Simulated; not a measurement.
**G0W0 on several functionals: Sr2GaSbO6 (I4/m)**

Aim: G0W0 for Sr2GaSbO6 (I4/m) on several starting functionals, at one mesh, band count and screening cutoff.

Method: G0W0 on several functionals, plane waves, PAW.

### 1. The structure

Symmetry: I4/m, No. 87, tetragonal system. Conventional cell: a = 5.595 Å, b = 5.595 Å, c = 8.106 Å, α = 90.00°, β = 90.00°, γ = 90.00°. Nearest to Sr lie 12 O at 2.61 to 3.07 Å. Nearest to Ga lie 6 O at 2.00 to 2.04 Å. Sb has 6 O at 2.01 Å nearest. Nearest to O lie 1 Ga at 2.00 Å and 1 Sb at 2.01 Å and 4 Sr at 2.61 to 3.07 Å. Nearest to O lie 1 Sb at 2.01 Å and 1 Ga at 2.04 Å and 4 Sr at 2.80 Å. Farther neighbours and most contacts between anions are not listed.

The cell and positions are those that the Materials Project relaxed with its own functionals (PBE, PBE+U or r2SCAN), kept fixed. Spin-orbit coupling is left out unless a step names it.

### 2. G0W0 on LDA

G0W0 replaces the xc potential by the self-energy, built once from these orbitals. Only a window of levels is corrected, while the sums run over the empty bands that the input names. This step takes PAW set soft_1 files.

This step: G0W0 on LDA, plane waves, PAW; PAW set soft_1.

File input.yaml:

```yaml
crystal:
  lattice:
    - [-2.797294, 2.797294, 4.052986]
    - [2.797294, -2.797294, 4.052986]
    - [2.797294, 2.797294, -4.052986]
  atoms:
    - { symbol: Sr, position: [0.75, 0.25, 0.5] }
    - { symbol: Sr, position: [0.25, 0.75, 0.5] }
    - { symbol: Ga, position: [0.0, 0.0, 0.0] }
    - { symbol: Sb, position: [0.5, 0.5, 0.0] }
    - { symbol: O, position: [0.791948, 0.708613, 0.500561] }
    - { symbol: O, position: [0.291387, 0.791948, 0.083335] }
    - { symbol: O, position: [0.708613, 0.208052, 0.916665] }
    - { symbol: O, position: [0.208052, 0.291387, 0.499439] }
    - { symbol: O, position: [0.747908, 0.747908, 0.0] }
    - { symbol: O, position: [0.252092, 0.252092, 0.0] }
kpoints:
  mp_grid: { grid: [4, 4, 4] }
hamiltonian:
  xc: lda
  pseudopotentials: { kind: paw, paw: { folder: soft_1 }, xc_functional: pbe }
scf:
  occupations: { method: fixed }
gw:
  n_empty_bands: 270
  ecut_chi: 96
  qp_bands: [v3, c3]
  qp_kpoints: band_edges
  screening: { model: contour_deformation }
```

Run with:

```console
$ dft run input.yaml --threads 2 --pin off --max-ram 92160MiB --backend cuda --events-out ev --progress --plain --runs-dir out --devices 1 --max-vram 13GiB
```

Numbers of over 12 decimals in the logs are rounded to 6 here.

The program printed:

```text
GPUs: using 1 of 1 available (devices: 1).
Engine: dft, x86_64-unknown-linux-gnu
Pseudopotentials: kind: paw
Pseudopotential: Sr, paw, valence charge 10, recommended cutoff 420 eV (normal), soft_1/Sr.paw
Pseudopotential: Ga, paw, valence charge 13, recommended cutoff 420 eV (normal), soft_1/Ga.paw
Pseudopotential: Sb, paw, valence charge 15, recommended cutoff 420 eV (normal), soft_1/Sb.paw
Pseudopotential: O, paw, valence charge 6, recommended cutoff 420 eV (normal), soft_1/O.paw
Functional definition: SPW92
  exchange = slater_x
  correlation = pw_c
device memory: the entry about to start is reckoned to put 1.9 GiB on a device that reports 60.5 GiB free (of which the cap on the GPU budget leaves the run 13.0 GiB)
GPU FFT provider: cuFFT
GPU libraries: cuBLAS 13.8.2, cuFFT 12.4.0, cuSOLVER 12.3.4
Crystal: 10 atoms, lattice volume = 126.856 Å³
Basis set: ecut = 420 eV, 2469 PW (Γ)
Bands: 52, of which v1, the nominal top of the filled ones, is band 42 counted from 1 (41 counted from 0)
Symmetry: 8 space group operations
Space group: I4/m (ITA 87), of the structure as read, at distance tolerance 5.0e-5 Å
k-points: 14 of 64
Non-local potential: Sr, projectors of the file, l = 0: 3, l = 1: 2, l = 2: 2
Non-local potential: Ga, projectors of the file, l = 0: 2, l = 1: 2, l = 2: 3, l = 3: 1
Non-local potential: Sb, projectors of the file, l = 0: 2, l = 1: 2, l = 2: 2, l = 3: 1
Non-local potential: O, projectors of the file, l = 0: 2, l = 1: 2, l = 2: 1
PAW form: soft (Blöchl's): semilocal exchange-correlation on the pseudo side does not see the compensation charge
PAW frozen core: Sr, regenerated for the run's functional, and the local potential with it (the file was generated under x = pbe(κ = 0.804, μ = 0.219515), c = pbe(β = 0.066725))
PAW frozen core: Ga, regenerated for the run's functional, and the local potential with it (the file was generated under x = pbe(κ = 0.804, μ = 0.219515), c = pbe(β = 0.066725))
PAW frozen core: Sb, regenerated for the run's functional, and the local potential with it (the file was generated under x = pbe(κ = 0.804, μ = 0.219515), c = pbe(β = 0.066725))
PAW frozen core: O, regenerated for the run's functional, and the local potential with it (the file was generated under x = pbe(κ = 0.804, μ = 0.219515), c = pbe(β = 0.066725))
PAW one-centre angular grid: Sr, 110 points (default); XC on 64 Gauss nodes
PAW one-centre angular grid: Ga, 590 points (default); XC on 64 Gauss nodes
PAW one-centre angular grid: Sb, 590 points (default); XC on 64 Gauss nodes
PAW one-centre angular grid: O, 110 points (default); XC on 64 Gauss nodes
Initial density: superposition of atomic densities (chi_scale 0.1, normalization cell, long waves kept (reshape's long-wave potential 0.00 eV rms))
Initial wavefunctions: pseudopotential atomic-orbital guess
GPU buffer pool allocated for 64000 grid points (all kernels)
GPU transforms: local potential and band sums: pruned to the plane-wave sphere, on 40×40×40
Functional: x = slater, c = lda
SCF iter   1: F=—  HF=-20273.840099 eV  |F-HF|=—  |Δ(HF+E_count)|=         —  Δρ=7.37e-2  dr2=6.78e0  ethr=3.10e-3  ⟨swp⟩=6.8  Hψ=3035  notcnv=0  defer=95
preconditioner: auto → Resta (q_TF=auto, 2.547 Å⁻¹)  ε∞=3.8  [insulator: Δε(μ)=1.894 eV  Ē_g=17.542 eV  n_scr=26 (ndim 8)  ℏωp=29.5 eV  f_vac=0.000  ε∞_Penn≈3.8]
SCF iter   2: F=—  HF=-20271.965032 eV  |F-HF|=—  |Δ(HF+E_count)|=    1.88e0  Δρ=3.64e-2  dr2=1.92e0  ethr=3.10e-3  ⟨swp⟩=3.4  Hψ=1386  notcnv=0  defer=89
SCF iter   3: F=—  HF=-20271.309060 eV  |F-HF|=—  |Δ(HF+E_count)|=   6.56e-1  Δρ=1.83e-2  dr2=3.13e-1  ethr=2.28e-3  ⟨swp⟩=3.6  Hψ=1513  notcnv=0  defer=105
SCF iter   4: F=—  HF=-20271.197216 eV  |F-HF|=—  |Δ(HF+E_count)|=   1.12e-1  Δρ=4.45e-3  dr2=1.81e-2  ethr=3.73e-4  ⟨swp⟩=3.1  Hψ=1284  notcnv=0  defer=110
SCF iter   5: F=—  HF=-20271.194879 eV  |F-HF|=—  |Δ(HF+E_count)|=   2.34e-3  Δρ=1.99e-3  dr2=3.78e-3  ethr=2.15e-5  ⟨swp⟩=2.9  Hψ=1310  notcnv=0  defer=112
SCF iter   6: F=—  HF=-20271.193790 eV  |F-HF|=—  |Δ(HF+E_count)|=   1.09e-3  Δρ=5.85e-4  dr2=3.46e-4  ethr=4.50e-6  ⟨swp⟩=2.1  Hψ=1173  notcnv=0  defer=112
SCF iter   7: F=—  HF=-20271.193748 eV  |F-HF|=—  |Δ(HF+E_count)|=   4.12e-5  Δρ=1.74e-4  dr2=2.64e-5  ethr=4.12e-7  ⟨swp⟩=2.0  Hψ=1106  notcnv=0  defer=112
SCF iter   8: F=—  HF=-20271.193742 eV  |F-HF|=—  |Δ(HF+E_count)|=   6.27e-6  Δρ=5.78e-5  dr2=3.22e-6  ethr=3.14e-8  ⟨swp⟩=2.0  Hψ=1183  notcnv=0  defer=108
SCF iter   9: F=—  HF=-20271.193743 eV  |F-HF|=—  |Δ(HF+E_count)|=   6.81e-7  Δρ=1.72e-5  dr2=2.85e-7  ethr=3.83e-9  ⟨swp⟩=2.1  Hψ=1112  notcnv=0  defer=108
SCF iter  10: F=-20271.193743 eV  HF=-20271.193743 eV  |F-HF|=5.40e-9  |Δ(HF+E_count)|=   7.17e-8  Δρ=3.24e-6  dr2=1.43e-8  ethr=1.19e-10  ⟨swp⟩=16.1  Hψ=3694  notcnv=0
SCF 1 converged in 10 iterations: F = -20271.193743 eV  dr2 = 1.43e-8
  greatest PAW one-centre occupation: 0.999 electrons in one spin orbital (limit 2), on the Sb atom at site 3 (counted from 0), in its partial waves of l = 2
device memory: the entry about to start is reckoned to put 2.4 GiB on a device that reports 60.2 GiB free (of which the cap on the GPU budget leaves the run 13.0 GiB)
NSCF: frozen V_eff on 14 k-points
the band table was solved once the SCF had ended and its energy, with any forces and stress, was formed, with the checks that follow a solve (3006 applications of the Hamiltonian). They found nothing against the state; the energy, forces and stress were not computed again (output.eigenvalues in the input reference)
device memory: the entry about to start is reckoned to put 3.0 GiB on a device that reports 59.6 GiB free (of which the cap on the GPU budget leaves the run 13.0 GiB)
NSCF: frozen V_eff on 14 k-points
G₀W₀ screening: q 1/14
[... further progress lines ...]
device memory: the entry about to start is reckoned to put 0.8 GiB on a device that reports 36.9 GiB free (of which the cap on the GPU budget leaves the run 13.0 GiB)
NSCF: frozen V_eff on 1 k-points
device memory: the entry about to start is reckoned to put 0.8 GiB on a device that reports 36.9 GiB free (of which the cap on the GPU budget leaves the run 13.0 GiB)
NSCF: frozen V_eff on 1 k-points
SCF converged after 10 iterations
Free energy (F): -20271.193743 eV
Harris-Foulkes:  -20271.193743 eV  (|F-HF|=5.40e-9)
Internal energy: -20271.193743 eV  (E = F + TS)
E sigma→0 (E₀):  -20271.193743 eV
Fermi energy:    8.937302 eV
--- Per-component energies (eV) ---
  E_band       = -248.907993
  E_kinetic    = 1751.317557
  E_local      = -5872.564894  (includes V_loc(G=0)·N_el)
  E_nonlocal   = 1113.882941
  E_hartree    = 2456.471799
  E_xc         = -930.620166
  E_vxc        = -1002.321950  (∫ρ·V_xc dr)
  E_paw        = -12422.530255  (= ΣΔE_a)
  E_vpaw       = -1152.166319  (= ΣTr[D̂ρ^β])
  E_aug_tail   = 0.004541  (compensation charges beyond the density's cutoff)
  E_ewald      = -6370.612356
  E_core_change = 3.457091  (= ΣΔE_core)
  E_smearing   = -0.000000  (= −TS)
  E_closure    = -0.000000  (closes the sum)
  Σ components = -20271.193743   (vs F -20271.193743, Δ=0.00e0)
--- Band table (eV; the first three rows and the last of 14) ---
  k-point 0: bands = [... 38 lower, 8.3308, 8.3308, 8.9371, 8.9371, 10.1452, 14.3518, 14.5938, 14.7209, ... 6 higher]
  k-point 1: bands = [... 38 lower, 8.1638, 8.3143, 8.3563, 8.9373, 11.5306, 15.1705, 15.4177, 15.4473, ... 6 higher]
  k-point 2: bands = [... 38 lower, 7.8308, 7.8612, 8.0999, 8.9222, 13.2637, 16.0749, 16.0828, 16.2961, ... 6 higher]
  k-point 13: bands = [... 38 lower, 7.8917, 8.1095, 8.1095, 8.9026, 13.4382, 15.7790, 15.8672, 16.0600, ... 6 higher]
--- G₀W₀: contour deformation, 7 samples at zero and on the imaginary axis and 3 off it, 64 q-points, 270 empty bands' worth ---
  eigenvalues of the whole cell's RPA ε∞ on this k-mesh (on a slab, of 1 + 4πα/V) = 4.7061, 4.7181, 4.7181; static W/v taken at q = 0 is 0.212129
  bands read: the sum over 312 bands ends inside a degenerate multiplet in 1 slot, whose members it reads at an even weight; the widest, k=9: bands 312 to 313 (counted from 1) at 1/2 each
  gw.qp_kpoints: band_edges: 14 of 14 stored k-points solved, in 1 pass; an edge of the gap read off the rows below is read off those points alone
  `?` marks the rows in doubt; gw_qp.tsv's column doubts and the gw_qp event give each row's grounds
    ik  band        ε_KS         Σx   Σc(E_QP)       V_xc       Z   E_QP_lin       E_QP  E_QP is
     0    40      8.3308   -25.8235     4.7276   -20.6973  0.7429     7.9286     7.9321  root
     0    41      8.9371   -26.2560     4.9605   -20.8508  0.7467     8.4885     8.4924  root
     0    42      8.9371   -26.2560     4.9605   -20.8508  0.7467     8.4885     8.4924  root
     0    43     10.1452   -16.8430    -2.1225   -20.0201  0.7958    11.2138    11.1998  root
     0    44     14.3518    -6.3148    -4.3792   -11.9013  0.8318    15.5967    15.5592  root ?
     0    45     14.5938    -9.2119    -4.4015   -14.8923  0.8200    15.9020    15.8727  root
     1    40      8.3143   -25.4194     4.9274   -19.9843  0.7424     7.8004     7.8068  root
     1    41      8.3563   -25.7386     4.9078   -20.3744  0.7390     7.8945     7.8999  root
     1    42      8.9373   -26.2581     4.9662   -20.8467  0.7464     8.4882     8.4921  root
     1    43     11.5306   -16.0591    -3.1184   -20.5194  0.7959    12.9001    12.8726  root
     1    44     15.1705    -7.7140    -4.4212   -13.4406  0.8208    16.5087    16.4759  root
     1    45     15.4177    -9.2375    -4.5260   -15.1209  0.8110    16.8098    16.7751  root
     2    40      7.8612   -25.1189     4.8623   -19.7497  0.7421     7.3482     7.3543  root
     2    41      8.0999   -26.5566     4.5788   -21.5709  0.7448     7.6891     7.6930  root
     2    42      8.9222   -26.2091     4.9633   -20.7986  0.7462     8.4710     8.4750  root
     2    43     13.2637   -16.5724    -3.8272   -21.9608  0.7767    14.8715    14.8249  root
     2    44     16.0749   -14.5125    -5.1541   -21.4497  0.7540    17.9050    17.8580  root
     2    45     16.0828    -9.1048    -4.5043   -15.0289  0.8067    17.5436    17.5026  root
     3    40      8.4189   -25.6113     4.7819   -20.4073  0.7409     7.9923     7.9968  root
     3    41      8.6532   -25.9260     4.8651   -20.6095  0.7459     8.1976     8.2019  root
     3    42      8.7550   -26.0700     4.9497   -20.6591  0.7457     8.2894     8.2938  root
     3    43     11.2020   -16.1053    -2.9395   -20.3382  0.7963    12.5188    12.4955  root
     3    44     14.6697   -11.0658    -4.4694   -16.9128  0.8024    16.0786    16.0473  root
     3    45     14.9624    -6.8099    -4.4252   -12.5123  0.8261    16.2703    16.2396  root
     4    40      8.1100   -25.6269     4.8352   -20.3315  0.7385     7.6441     7.6498  root
[...]
12    44     14.9329   -13.9410    -4.5819   -20.1349  0.7793    16.5905    16.5449  root
    12    45     16.2365    -8.5493    -4.5419   -14.5367  0.8090    17.7271    17.6821  root
    13    40      8.1095   -25.4937     4.9036   -20.1399  0.7363     7.6538     7.6593  root
    13    41      8.1095   -25.4937     4.9036   -20.1399  0.7363     7.6538     7.6593  root
    13    42      8.9026   -26.3537     4.8817   -21.0659  0.7432     8.4929     8.4965  root
    13    43     13.4382   -16.7043    -3.8828   -22.1778  0.7748    15.0819    15.0289  root
    13    44     15.7790    -8.4941    -4.3486   -14.2535  0.8105    17.2288    17.1897  root
    13    45     15.8672    -8.8554    -4.4200   -14.6548  0.8113    17.2826    17.2465  root
```

The job ended after 41 s (1 × NVIDIA H100 80GB HBM3 (shared by 6 runs) with 2 threads of AMD EPYC 7R13 (Zen 3), shared host; peak memory 1.5 GiB; 47 s of CPU time).

Numbers from this step:

- bands summed: 312
- RPA ε∞ on this mesh (eigenvalues): 4.706, 4.718, 4.718
- plane waves in the screening matrix: 275
- q-points in the mesh: 64
- G0W0 gap on the mesh: 2.703 eV
- k of the valence top: -0.5, -0.5, -0.5
- k of the conduction bottom: 0, 0, 0
- starting gap on the mesh: 1.208 eV
- Z at the valence top: 0.7432
- Z at the conduction bottom: 0.7958
- least direct G0W0 gap on the computed points: 2.707 eV

The gap on the mesh goes from 1.21 eV to 2.70 eV, a correction of +1.50 eV, though a band edge has moved to another state.

[end of part 1 of 2]

[Paths, hosts, dates, memory and timing lines, banners, echoed tables and standing remarks are left out of the program output.]

[Logs are printed without paths, hosts, clocks, repeated set-up lines and the standing remarks that a program may print on its own settings, such as how far it seeks lower states.]

[Runs of the session that timed out or met a known fault of the program may be left out.]

[Cells called generated may have been cut or substituted from an entry of the Crystallography Open Database or the Materials Project.]

[Hosts, paths, dates, database ids (printed as entryN), source tags and the programs' standing remarks are cut or masked in the printed files.]
